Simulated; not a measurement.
## Sensitivity of the G0W0 gap of Ta2O5 (P2/m)

A base run on Ta2O5 (P2/m), then changed inputs.

Method: G0W0 on LDA, plane waves, PAW; PAW set soft_1.

This is a report of a sequence of runs, with most program output left out.

In doubt: masses and optical values from hybrid runs of this build are listed as unsure (step 4), which bears on the screening that GW takes from such a start.

## Step 1: The structure

It takes space group P2/m (No. 10, monoclinic). The conventional cell has a = 3.841 Å, b = 3.863 Å, c = 6.778 Å, α = 90.00°, β = 105.57°, γ = 90.00°. Ta has 6 O at 1.90 to 2.21 Å nearest. Nearest to O lie 2 Ta at 1.93 Å. Nearest to O lie 3 Ta at 1.98 to 2.21 Å. Nearest to O lie 2 Ta at 1.90 Å. Farther neighbours and most contacts between anions are not listed.

The cell and positions are those that the Materials Project relaxed with its own functionals (PBE, PBE+U or r2SCAN), kept fixed. Spin-orbit coupling is left out unless a step names it.

## Step 2: The base run: 4×4×2 mesh, 356 empty bands, screening to 138 eV, PAW set soft_1 files

G0W0 replaces the xc potential by the self-energy, built once from these orbitals. Only a window of levels is corrected, while the sums run over the empty bands that the input names. This step takes PAW set soft_1 files.

File input.yaml:

```yaml
crystal:
  lattice:
    - [3.8414080139, 0.0, 0.0]
    - [0.0, 3.86271575, 0.0]
    - [-1.8189421445, 0.0, 6.5289594201]
  atoms:
    - { symbol: Ta, position: [0.64953073, 0.0, 0.79131453] }
    - { symbol: Ta, position: [0.35046927, 0.0, 0.20868547] }
    - { symbol: O, position: [0.6621243, 0.5, 0.79832929] }
    - { symbol: O, position: [0.3378757, 0.5, 0.20167071] }
    - { symbol: O, position: [0.18976057, 0.0, 0.87062125] }
    - { symbol: O, position: [0.81023943, 0.0, 0.12937875] }
    - { symbol: O, position: [0.5, 0.0, 0.5] }
kpoints:
  mp_grid: { grid: [4, 4, 2] }
hamiltonian:
  xc: lda
  pseudopotentials: { kind: paw, paw: { folder: soft_1 }, xc_functional: pbe }
scf:
  occupations: { method: fixed }
gw:
  n_empty_bands: 356
  ecut_chi: 138
  qp_bands: [v2, c2]
  qp_kpoints: band_edges
  screening: { model: contour_deformation }
```

Command:

```sh
$ dft run input.yaml --threads 3 --pin off --max-ram 92160MiB --backend cuda --events-out ev --progress --plain --runs-dir out --devices 1 --max-vram 13GiB
```

Wall time 18 s (1 × NVIDIA H100 80GB HBM3 (shared by 6 runs) with 3 threads of AMD EPYC 7R13 (Zen 3), shared host); peak memory 1.6 GiB; 29 s of CPU time.

This step gave:

```yaml
bands_summed: 384
rpa_eps_infinity_on_this_mesh_eigenvalues: 4.787, 4.940, 7.491
plane_waves_in_the_screening_matrix: 365
q_points_in_the_mesh: 32
g0w0_gap_on_the_mesh: 3.519 eV
k_of_the_valence_top: -0.5, -0.5, -0.5
k_of_the_conduction_bottom: 0, 0, -0.5
starting_gap_on_the_mesh: 2.106 eV
z_at_the_valence_top: 0.7260
z_at_the_conduction_bottom: 0.7934
least_direct_g0w0_gap_on_the_computed_points: 4.222 eV
```

The gap on the mesh goes from 2.11 eV to 3.52 eV, a correction of +1.41 eV. Between the two edge states, bare exchange in place of the xc potential would open the gap by 10.67 eV, and correlation takes back 9.26 eV.

## Step 3: Variant: larger pair-density box

input.yaml, as its differences from that of step 2:

```diff
@@ -21,4 +21,4 @@
 gw:
-  n_empty_bands: 356
-  ecut_chi: 138
+  n_empty_bands: 219
+  ecut_chi: 100
   qp_bands: [v2, c2]
@@ -26 +26,2 @@
   screening: { model: contour_deformation }
+  ecutfock_ratio: 2
```

The job ended after 13 s (1 × NVIDIA H100 80GB HBM3 (shared by 6 runs) with 3 threads; peak memory 1.3 GiB; 21 s of CPU time).

The G0W0 gap on the mesh is 3.483 eV.

Against the base:

| setting | base | variant |
| --- | --- | --- |
| empty bands | 356 | 219 |
| screening cutoff (eV) | 138 | 100 |
| ecutfock ratio | - | 2 |

```csv
quantity,variant,base
starting gap on the mesh,2.106,2.106
G0W0 gap on the mesh,3.483,3.519
least direct G0W0 gap on the computed points,4.192,4.222
Z at the valence top,0.730,0.726
Z at the conduction bottom,0.795,0.793
```

## Step 4: Variant: starting point

This step: G0W0 on Hartree-Fock, plane waves, PAW; PAW set soft_1.

input.yaml, as its differences from that of step 3:

```diff
@@ -16,4 +16,4 @@
 hamiltonian:
-  xc: lda
-  pseudopotentials: { kind: paw, paw: { folder: soft_1 }, xc_functional: pbe }
+  xc: hf
+  pseudopotentials: { kind: paw, paw: { folder: soft_1 } }
 scf:
@@ -26,2 +26 @@
   screening: { model: contour_deformation }
-  ecutfock_ratio: 2
```

The job ended after 51 s (1 × NVIDIA H100 80GB HBM3 (shared by 6 runs) with 3 threads; peak memory 1.7 GiB; 61 s of CPU time).

The G0W0 gap on the mesh is 5.806 eV.

Against the base:

```csv
setting,base,variant
start,LDA,Hartree-Fock
empty bands,356,219
screening cutoff (eV),138,100
```

```csv
quantity,variant,base
starting gap on the mesh,12.142,2.106
G0W0 gap on the mesh,5.806,3.519
least direct G0W0 gap on the computed points,6.528,4.222
Z at the valence top,0.877,0.726
Z at the conduction bottom,0.908,0.793
```

## Step 5: Summary of results

* base: 3.52 eV, 18 s
* larger pair-density box: 3.48 eV, 13 s
* starting point: 5.81 eV, 51 s

**Reading.** Larger pair-density box: the gap moves by −0.04 eV. The variant differs from the base in empty bands, screening cutoff and ecutfock ratio together, so the change can't be laid to one of them. Starting point: the gap moves by +2.29 eV and the time by a factor of 2.9. The variant differs from the base in start, empty bands and screening cutoff together, so the change can't be laid to one of them. All runs here use a coarse mesh and modest cutoffs; they test settings and are not final values. The 4×4×2 mesh is coarse for this cell (its supercell is 14 Å along the shortest edge). The RPA ε∞ on it, from the LDA start, is 4.79, 4.94 and 7.49; such meshes misread the long-range screening, most where the gap is narrow. The many-body steps are scalar-relativistic: spin-orbit coupling is not in them.

[Paths, hosts, dates, memory and timing lines, banners, echoed tables and standing remarks are left out of the program output.]

[Logs are printed without paths, hosts, clocks, repeated set-up lines and the standing remarks that a program may print on its own settings, such as how far it seeks lower states.]

[Runs of the session that timed out or met a known fault of the program may be left out.]

[Cells called generated may have been cut or substituted from an entry of the Crystallography Open Database or the Materials Project.]

[Hosts, paths, dates, database ids (printed as entryN), source tags and the programs' standing remarks are cut or masked in the printed files.]
